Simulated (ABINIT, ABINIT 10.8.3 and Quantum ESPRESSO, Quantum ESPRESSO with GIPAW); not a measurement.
## NMR shieldings of MgO (Periclase) in space group Fm-3m by two methods

How well do two plane-wave methods agree on the shieldings of MgO (Periclase) in space group Fm-3m?

Calculated with ABINIT 10.8.3 and Quantum ESPRESSO with GIPAW; DFT, plane-wave PAW; levels as the steps name them.

The database entry behind the starting cell differs from later determinations by our own check (about 0.1 % long), so it need not match the best structure at ambient conditions.

**1. Starting point**

It takes space group Fm-3m (No. 225, cubic). Conventional cell: a = 4.217 Å, b = 4.217 Å, c = 4.217 Å, α = 90.00°, β = 90.00°, γ = 90.00°. Nearest to Mg lie 6 O at 2.11 Å. O has 6 Mg at 2.11 Å nearest. Farther neighbours and most contacts between anions are not listed.

**2. GIPAW: ground state**

GIPAW goes first: it uses the crystal's symmetry and gives all sites in one run, so it is the cheaper road.

A patched development version of Quantum ESPRESSO; PAW files made with ld1.x from the pslibrary 1.0.0 recipes.

scf.in reads:

```
&control
  calculation = 'scf'
  prefix = 'x'
  outdir = './tmp/'
  pseudo_dir = './'
/
&system
  ibrav = 0
  nat = 2
  ntyp = 2
  ecutwfc = 65
  ecutrho = 390
  nbnd = 10
/
&electrons
  conv_thr = 1.0d-10
  mixing_beta = 0.7
  electron_maxstep = 100
/
ATOMIC_SPECIES
  Mg 24.305 Mg.pbe-spnl-kjpaw_psl.1.0.0-gipaw.UPF
  O 15.999 O.pbe-n-kjpaw_psl.1.0.0-gipaw.UPF
CELL_PARAMETERS angstrom
  0.00000000 2.10850000 2.10850000
  2.10850000 0.00000000 2.10850000
  2.10850000 2.10850000 0.00000000
ATOMIC_POSITIONS crystal
  Mg 0.00000000 0.00000000 0.00000000
  O 0.50000000 0.50000000 0.50000000
K_POINTS automatic
  7 7 7 0 0 0
```

Run with:

```console
$ mpirun -np 4 pw.x -nk 4 -in scf.in > scf.out
```

Numbers of over 12 decimals in the logs are rounded to 6 here.

The log of the run:

```text
using ibrav=0 with symmetry is DISCOURAGED, use correct ibrav instead

     bravais-lattice index     =            0
     lattice parameter (alat)  =       5.6349  a.u.
     unit-cell volume          =     126.5166 (a.u.)^3
     number of atoms/cell      =            2
     number of atomic types    =            2
     number of electrons       =        16.00
     number of Kohn-Sham states=           10
     kinetic-energy cutoff     =      65.0000  Ry
     charge density cutoff     =     390.0000  Ry
     scf convergence threshold =      1.0E-10
     mixing beta               =       0.7000
     number of iterations used =            8  plain     mixing
     Exchange-correlation= SLA-PW-PBX-PBC
                           (   1   4   3   4   0   0   0)
[...]
Mg               10.00    24.30500     Mg( 1.00)
     O                 6.00    15.99900     O ( 1.00)

     48 Sym. Ops., with inversion, found
[...]
number of k points=    20
[...]
Dense  grid:    16457 G-vectors     FFT dimensions: (  36,  36,  36)

     Smooth grid:     8873 G-vectors     FFT dimensions: (  30,  30,  30)

     Check: negative core charge=   -0.000025

     Initial potential from superposition of free atoms

     starting charge      15.9991, renormalised to      16.0000
     Starting wfcs are    9 atomic +    1 random wfcs

     Self-consistent Calculation

     iteration #  1     ecut=    65.00 Ry     beta= 0.70
     Davidson diagonalization with overlap
     ethr =  1.00E-02,  avg # of iterations =  5.5

     total energy              =    -183.08827047 Ry
     estimated scf accuracy    <       0.44257236 Ry

     iteration #  2     ecut=    65.00 Ry     beta= 0.70
     Davidson diagonalization with overlap
     ethr =  2.77E-03,  avg # of iterations =  4.2

     total energy              =    -183.22389407 Ry
     estimated scf accuracy    <       0.48219625 Ry

     iteration #  3     ecut=    65.00 Ry     beta= 0.70
     Davidson diagonalization with overlap
     ethr =  2.77E-03,  avg # of iterations =  1.6

     total energy              =    -183.25868280 Ry
     estimated scf accuracy    <       0.03284562 Ry

[...]
total energy              =    -183.31359994 Ry
[...]
iteration # 23     ecut=    65.00 Ry     beta= 0.70
     Davidson diagonalization with overlap
     ethr =  8.97E-12,  avg # of iterations =  4.2

     total energy              =    -183.31359994 Ry
     estimated scf accuracy    <          1.1E-10 Ry

     iteration # 24     ecut=    65.00 Ry     beta= 0.70
     Davidson diagonalization with overlap
     ethr =  6.97E-13,  avg # of iterations =  3.5

     The highest empty levels of an scf can be off by 1 eV or more

     End of self-consistent calculation
     [one-electron energies left out]

     highest occupied, lowest unoccupied level (ev):     7.7521   12.4586

!    total energy              =    -183.31359994 Ry
     total all-electron energy =      -551.430759 Ry
     estimated scf accuracy    <          1.0E-11 Ry

     The total energy is the sum of the following terms:
     one-electron contribution =     -88.24147708 Ry
     hartree contribution      =      49.43100874 Ry
     xc contribution           =     -25.31116414 Ry
     ewald contribution        =     -94.65573450 Ry
     one-center paw contrib.   =     -24.53623295 Ry

     convergence has been achieved in  24 iterations
[...]
JOB DONE.
```

Run time: 4.2 s. Hardware: 4 MPI ranks of Arm Neoverse V2, shared host; peak memory 0.21 GiB.

**3. GIPAW: response**

nmr.in reads:

```
&inputgipaw
  job = 'nmr'
  prefix = 'x'
  tmp_dir = './tmp/'
  restart_mode = 'from_scratch'
  verbosity = 'low'
  q_gipaw = 0.01
  spline_ps = .true.
  conv_threshold = 1.0d-14
  use_nmr_macroscopic_shape = .false.
  pawproj(1) = .true.
  pawproj(2) = .true.
/
```

Run with:

```console
$ mpirun -np 4 gipaw.x -in nmr.in > nmr.out
```

The log of the run:

```text
[banner, memory and clock lines left out]
[a note of our patched build left out]

     Parallelizing q-star over 1 images

     IMPORTANT: XC functional enforced from input :
     Exchange-correlation= PBE
                           (   1   4   3   4   0   0   0)
     Any further DFT definition will be discarded
     Please, verify this is what you really want

     Check: negative core charge=   -0.000025
[...]
alpha_pv=    144.6332 eV

     spline_ps is .false., expect some extrapolation errors

     q-space interpolation up to    78.00 Rydberg

     GIPAW job: nmr
     NMR macroscopic correction: no
[...]
Computing the magnetic susceptibility     isolve=0    ethr=  0.1000E-13
     Starting from scratch
     k-point #    1 of    20      pool #  1    cpu time:       0.3
[...]
c_bands: false levels (1) at k point 5 of this pool; their vectors are replaced
[...]
End of magnetic susceptibility calculation

     f-sum rule (1st term):
           -11.8312         -0.0000         -0.0000
            -0.0000        -11.8312         -0.0000
            -0.0000         -0.0000        -11.8312

     f-sum rule (2nd term):
            -0.2967          0.0000          0.0000
             0.0000         -0.2967          0.0000
             0.0000          0.0000         -0.2967

     f-sum rule (should be   -12.1256):
           -12.1279         -0.0000         -0.0000
            -0.0000        -12.1279         -0.0000
            -0.0000         -0.0000        -12.1279

[... susceptibilities left out ...]
     Contributions to the NMR chemical shifts: -------------------------------

     Macroscopic shape contribution in ppm:                    0.00
             0.0000          0.0000          0.0000
             0.0000          0.0000          0.0000
             0.0000          0.0000          0.0000

     Core contribution in ppm:

     Atom  1  Mg  pos: (  0.000000  0.000000  0.000000)  core sigma:         412.82
     Atom  2  O   pos: (  0.707107  0.707107  0.707107)  core sigma:         271.07

     Bare contribution in ppm:

     Atom  1  Mg  pos: (  0.000000  0.000000  0.000000)  bare sigma:          90.90
[...]
Atom  2  O   pos: (  0.707107  0.707107  0.707107)  bare sigma:          50.23
[...]
Diamagnetic contribution in ppm:

     Atom  1  Mg  pos: (  0.000000  0.000000  0.000000)  dia sigma:         169.11
[...]
Atom  2  O   pos: (  0.707107  0.707107  0.707107)  dia sigma:          17.64
[...]
Paramagnetic contribution in ppm:

     Atom  1  Mg  pos: (  0.000000  0.000000  0.000000)  para sigma:         218.34
[...]
Atom  2  O   pos: (  0.707107  0.707107  0.707107)  para sigma:          60.44
[...]
Paramagnetic US occ-occ contribution in ppm:

     Atom  1  Mg  pos: (  0.000000  0.000000  0.000000)  para_oo sigma:          -1.04
[...]
Atom  2  O   pos: (  0.707107  0.707107  0.707107)  para_oo sigma:          -2.17
[...]
Paramagnetic US L_R Q_R contribution in ppm:

     Atom  1  Mg  pos: (  0.000000  0.000000  0.000000)  para_lq sigma:        -360.27
[...]
Atom  2  O   pos: (  0.707107  0.707107  0.707107)  para_lq sigma:        -210.25
[...]
Total NMR chemical shifts in ppm: ---------------------------------------
     (adopting the Simpson convention for anisotropy and asymmetry)-----------

     Atom  1  Mg  pos: (  0.000000  0.000000  0.000000)  Total sigma:         529.85
[...]
Mg      1    anisotropy:      0.00    eta:    0.0000
[...]
Atom  2  O   pos: (  0.707107  0.707107  0.707107)  Total sigma:         186.96
[...]
O       2    anisotropy:      0.00    eta:    0.0000
[...]
```

Elapsed: 30 s, on 4 MPI ranks; peak memory 0.19 GiB; 2 min of CPU time.

[end of part 1 of 2]

[Banner, clock, file and dataset-listing lines were taken out of the logs.]

[Logs are printed without paths, hosts, clocks, repeated set-up lines and the standing remarks that a program may print on its own settings, such as how far it seeks lower states.]

[Hosts, paths, dates, database ids (printed as entryN), source tags and the programs' standing remarks are cut or masked in the printed files.]

[This study's Quantum ESPRESSO runs used a patched development version (8.0dev).]
